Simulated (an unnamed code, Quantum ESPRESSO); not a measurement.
# Optical response of a layer of ZnF2 (model structure), part 2 of 4

Wanted: the polarisability per area and the absorbance of a ZnF2 (model structure) sheet. The structure is a model built here, which may or may not match a known phase. The cell is first relaxed with the unnamed code.

Quantum ESPRESSO 7.5; DFT, PBE, plane waves with norm-conserving potentials (PseudoDojo), scalar-relativistic, independent-particle optical response without local fields and without the non-local commutator.

So far: Starting point; Relaxation.

## 3. Ground state

First the ground state: is it a metal or has it a gap?

This step: DFT, PBE, plane waves with norm-conserving potentials (PseudoDojo), scalar-relativistic, ground state (Quantum ESPRESSO 7.5).

The cell differs from the one that the last finished run ended in (c 27.809 → 18.668 Å).

Contents of scf.in:

```
&control
  calculation = 'scf'
  prefix = 'x'
  outdir = './tmp'
  pseudo_dir = './'
  verbosity = 'high'
/
&system
  ibrav = 0
  nat = 3
  ntyp = 2
  ecutwfc = 90
  occupations = 'smearing'
  smearing = 'fd'
  degauss = 0.003675
  nbnd = 21
/
&electrons
  conv_thr = 1e-09
  electron_maxstep = 100
/
ATOMIC_SPECIES
  Zn 1.0 Zn.upf
  F 1.0 F.upf
CELL_PARAMETERS angstrom
  3.405888376000 0.000000000000 0.000000000000
  0.000000000000 3.405888376000 0.000000000000
  0.000000000000 0.000000000000 18.667500000000
ATOMIC_POSITIONS crystal
  Zn 1.000000000000 0.000000000000 0.500000000000
  F 0.500000000000 0.000000000000 0.549157150000
  F 1.000000000000 0.500000000000 0.450842850000
K_POINTS automatic
  7 7 1 0 0 0
```

Launch:

```bash
$ mpirun -n 4 pw.x -nk 4 -in scf.in
```

The program printed:

```text
for quantum simulation of materials; please cite

     using ibrav=0 with symmetry is DISCOURAGED, use correct ibrav instead

     G-vector sticks info
     --------------------
     sticks:   dense  smooth     PW     G-vecs:    dense   smooth      PW
     Sum        1201    1201    341               168733   168733   25397

     Using Slab Decomposition

     bravais-lattice index     =            0
     lattice parameter (alat)  =       6.4362  a.u.
     unit-cell volume          =    1461.3141 (a.u.)^3
     number of atoms/cell      =            3
     number of atomic types    =            2
     number of electrons       =        34.00
     number of Kohn-Sham states=           21
     kinetic-energy cutoff     =      90.0000  Ry
     charge density cutoff     =     360.0000  Ry
     scf convergence threshold =      1.0E-09
     mixing beta               =       0.7000
     number of iterations used =            8  plain     mixing
     Exchange-correlation= PBE
                           (   1   4   3   4   0   0   0)

     celldm(1)=   6.436196  celldm(2)=   0.000000  celldm(3)=   0.000000
     celldm(4)=   0.000000  celldm(5)=   0.000000  celldm(6)=   0.000000

     crystal axes: (cart. coord. in units of alat)
               a(1) = (   1.000000   0.000000   0.000000 )
               a(2) = (   0.000000   1.000000   0.000000 )
               a(3) = (   0.000000   0.000000   5.480949 )

     reciprocal axes: (cart. coord. in units 2 pi/alat)
               b(1) = (  1.000000  0.000000  0.000000 )
               b(2) = (  0.000000  1.000000  0.000000 )
               b(3) = (  0.000000  0.000000  0.182450 )

     ./Zn.upf
     Pseudo is Norm-conserving + core correction, Zval = 20.0
     Generated using ONCVPSP code by D. R. Hamann
     Using radial grid of 1326 points,  6 beta functions with:
                l(1) =   0
                l(2) =   0
                l(3) =   1
                l(4) =   1
                l(5) =   2
                l(6) =   2

     ./F.upf
     Pseudo is Norm-conserving + core correction, Zval =  7.0
     Generated using ONCVPSP code by D. R. Hamann
     Using radial grid of  832 points,  5 beta functions with:
                l(1) =   0
                l(2) =   0
                l(3) =   1
                l(4) =   1
                l(5) =   2

     atomic species   valence    mass     pseudopotential
     Zn               20.00     1.00000     Zn( 1.00)
     F                 7.00     1.00000     F ( 1.00)

      8 Sym. Ops. (no inversion) found

                                    s                        frac. trans.

     [... symmetry matrices left out ...]
   Cartesian axes

     site n.     atom                  positions (alat units)
         1        Zn     tau(   1) = (   1.0000000   0.0000000   2.7404744  )
         2        F      tau(   2) = (   0.5000000   0.0000000   3.0099023  )
         3        F      tau(   3) = (   1.0000000   0.5000000   2.4710466  )

   Crystallographic axes

     site n.     atom                  positions (cryst. coord.)
         1        Zn     tau(   1) = (  1.0000000  0.0000000  0.5000000  )
         2        F      tau(   2) = (  0.5000000  0.0000000  0.5491571  )
         3        F      tau(   3) = (  1.0000000  0.5000000  0.4508428  )

     number of k points=    10  Fermi-Dirac smearing, width (Ry)=  0.0037
                       cart. coord. in units 2pi/alat
        k(    1) = (   0.0000000   0.0000000   0.0000000), wk =   0.0408163
        k(    2) = (   0.0000000   0.1428571   0.0000000), wk =   0.1632653
        k(    3) = (   0.0000000   0.2857143   0.0000000), wk =   0.1632653
        k(    4) = (   0.0000000   0.4285714   0.0000000), wk =   0.1632653
        k(    5) = (   0.1428571   0.1428571   0.0000000), wk =   0.1632653
        k(    6) = (   0.1428571   0.2857143   0.0000000), wk =   0.3265306
        k(    7) = (   0.1428571   0.4285714   0.0000000), wk =   0.3265306
        k(    8) = (   0.2857143   0.2857143   0.0000000), wk =   0.1632653
        k(    9) = (   0.2857143   0.4285714   0.0000000), wk =   0.3265306
        k(   10) = (   0.4285714   0.4285714   0.0000000), wk =   0.1632653

                       cryst. coord.
        k(    1) = (   0.0000000   0.0000000   0.0000000), wk =   0.0408163
        k(    2) = (   0.0000000   0.1428571   0.0000000), wk =   0.1632653
        k(    3) = (   0.0000000   0.2857143   0.0000000), wk =   0.1632653
        k(    4) = (   0.0000000   0.4285714   0.0000000), wk =   0.1632653
        k(    5) = (   0.1428571   0.1428571   0.0000000), wk =   0.1632653
        k(    6) = (   0.1428571   0.2857143   0.0000000), wk =   0.3265306
        k(    7) = (   0.1428571   0.4285714   0.0000000), wk =   0.3265306
        k(    8) = (   0.2857143   0.2857143   0.0000000), wk =   0.1632653
        k(    9) = (   0.2857143   0.4285714   0.0000000), wk =   0.3265306
        k(   10) = (   0.4285714   0.4285714   0.0000000), wk =   0.1632653

     Dense  grid:   168733 G-vectors     FFT dimensions: (  40,  40, 216)

     Initial potential from superposition of free atoms

     starting charge      33.9999, renormalised to      34.0000

     negative rho (up, down):  4.518E-05 0.000E+00
     Starting wfcs are   18 randomized atomic wfcs +    3 random wfcs

     Self-consistent Calculation

     iteration #  1     ecut=    90.00 Ry     beta= 0.70
     Davidson diagonalization with overlap

------------------
     ethr =  1.00E-02,  avg # of iterations =  7.9

     negative rho (up, down):  8.205E-06 0.000E+00

     total energy              =    -516.66399970 Ry
     estimated scf accuracy    <       0.39895924 Ry

     iteration #  2     ecut=    90.00 Ry     beta= 0.70
     Davidson diagonalization with overlap

------------------
     ethr =  1.17E-03,  avg # of iterations =  2.0

     negative rho (up, down):  4.471E-06 0.000E+00

     total energy              =    -516.76145278 Ry
     estimated scf accuracy    <       0.39801624 Ry

     iteration #  3     ecut=    90.00 Ry     beta= 0.70
     Davidson diagonalization with overlap

------------------
     ethr =  1.17E-03,  avg # of iterations =  2.0

     total energy              =    -516.84312300 Ry
     estimated scf accuracy    <       0.00248985 Ry

     iteration #  4     ecut=    90.00 Ry     beta= 0.70
     Davidson diagonalization with overlap

------------------
     ethr =  7.32E-06,  avg # of iterations =  7.8

     negative rho (up, down):  9.153E-08 0.000E+00

     total energy              =    -516.84342959 Ry
     estimated scf accuracy    <       0.00011371 Ry

     iteration #  5     ecut=    90.00 Ry     beta= 0.70
     Davidson diagonalization with overlap

------------------
     ethr =  3.34E-07,  avg # of iterations =  2.0

     total energy              =    -516.84344201 Ry
     estimated scf accuracy    <       0.00000443 Ry

     iteration #  6     ecut=    90.00 Ry     beta= 0.70
     Davidson diagonalization with overlap

------------------
     ethr =  1.30E-08,  avg # of iterations =  2.1

     total energy              =    -516.84344311 Ry
     estimated scf accuracy    <       0.00000081 Ry

     iteration #  7     ecut=    90.00 Ry     beta= 0.70
     Davidson diagonalization with overlap

------------------
     ethr =  2.39E-09,  avg # of iterations =  2.0

     total energy              =    -516.84344331 Ry
     estimated scf accuracy    <       0.00000018 Ry

     iteration #  8     ecut=    90.00 Ry     beta= 0.70
     Davidson diagonalization with overlap

------------------
     ethr =  5.43E-10,  avg # of iterations =  2.0

     total energy              =    -516.84344335 Ry
     estimated scf accuracy    <          3.8E-09 Ry

     iteration #  9     ecut=    90.00 Ry     beta= 0.70
     Davidson diagonalization with overlap

------------------
     ethr =  1.13E-11,  avg # of iterations =  2.0

     End of self-consistent calculation

          k = 0.0000 0.0000 0.0000 ( 21079 PWs)   bands (ev):

  -128.4906 -82.7242 -82.6510 -82.6510 -27.0371 -26.7153 -10.8914 -10.8914
   -10.3064 -10.2886  -9.4368  -8.1012  -8.1012  -7.9855  -6.7664  -6.7664
    -6.6918  -2.0541   0.9777   2.1309   2.7716

     occupation numbers
     1.0000   1.0000   1.0000   1.0000   1.0000   1.0000   1.0000   1.0000
     1.0000   1.0000   1.0000   1.0000   1.0000   1.0000   1.0000   1.0000
     1.0000   0.0000   0.0000   0.0000   0.0000

          k = 0.0000 0.1429 0.0000 ( 21063 PWs)   bands (ev):

  -128.4906 -82.7241 -82.6512 -82.6510 -27.0095 -26.7191 -10.9261 -10.8850
   -10.2856 -10.1334  -9.5258  -8.3819  -8.0495  -7.9634  -6.9873  -6.7937
    -6.6136  -1.6564   1.2606   2.3862   3.0471

     occupation numbers
     1.0000   1.0000   1.0000   1.0000   1.0000   1.0000   1.0000   1.0000
     1.0000   1.0000   1.0000   1.0000   1.0000   1.0000   1.0000   1.0000
     1.0000   0.0000   0.0000   0.0000   0.0000

          k = 0.0000 0.2857 0.0000 ( 21032 PWs)   bands (ev):

  -128.4906 -82.7241 -82.6515 -82.6510 -26.9393 -26.7355 -10.9292 -10.8704
   -10.2454  -9.7761  -9.6872  -8.9835  -8.2716  -7.6669  -7.2422  -6.8798
    -6.6249  -0.6797   2.0350   3.1338   3.8071

     occupation numbers
     1.0000   1.0000   1.0000   1.0000   1.0000   1.0000   1.0000   1.0000
     1.0000   1.0000   1.0000   1.0000   1.0000   1.0000   1.0000   1.0000
     1.0000   0.0000   0.0000   0.0000   0.0000

     [... further k points left out ...]

     the Fermi energy is    -4.5093 ev

!    total energy              =    -516.84344335 Ry
     estimated scf accuracy    <          1.0E-10 Ry
     smearing contrib. (-TS)   =       0.00000000 Ry
     internal energy E=F+TS    =    -516.84344335 Ry

     The total energy is F=E-TS. E is the sum of the following terms:
     one-electron contribution =   -1946.11677834 Ry
     hartree contribution      =     972.02457347 Ry
     xc contribution           =     -67.14035294 Ry
     ewald contribution        =     524.38911446 Ry

     convergence has been achieved in   9 iterations

     XML data file, charge density, pseudopotentials, collected wavefunctions

=------------------------------------------------------------------------------=
   JOB DONE.
=------------------------------------------------------------------------------=
```

This step gave:

```
total energy           : -516.8 Ry
gap on the k-mesh      : 4.535 eV
direct gap on the mesh : 4.638 eV
```

There is a gap, 4.54 eV on this mesh (points off the mesh can give less), so no carriers' term is needed.

(Part 2 of 4 ends here.)

[Machine, clock, banner and «Message from routine» lines are left out of the logs.]

[Logs are printed without paths, hosts, clocks, repeated set-up lines and the standing remarks that a program may print on its own settings, such as how far it seeks lower states.]

[Hosts, paths, dates, database ids (printed as entryN), source tags and the programs' standing remarks are cut or masked in the printed files.]
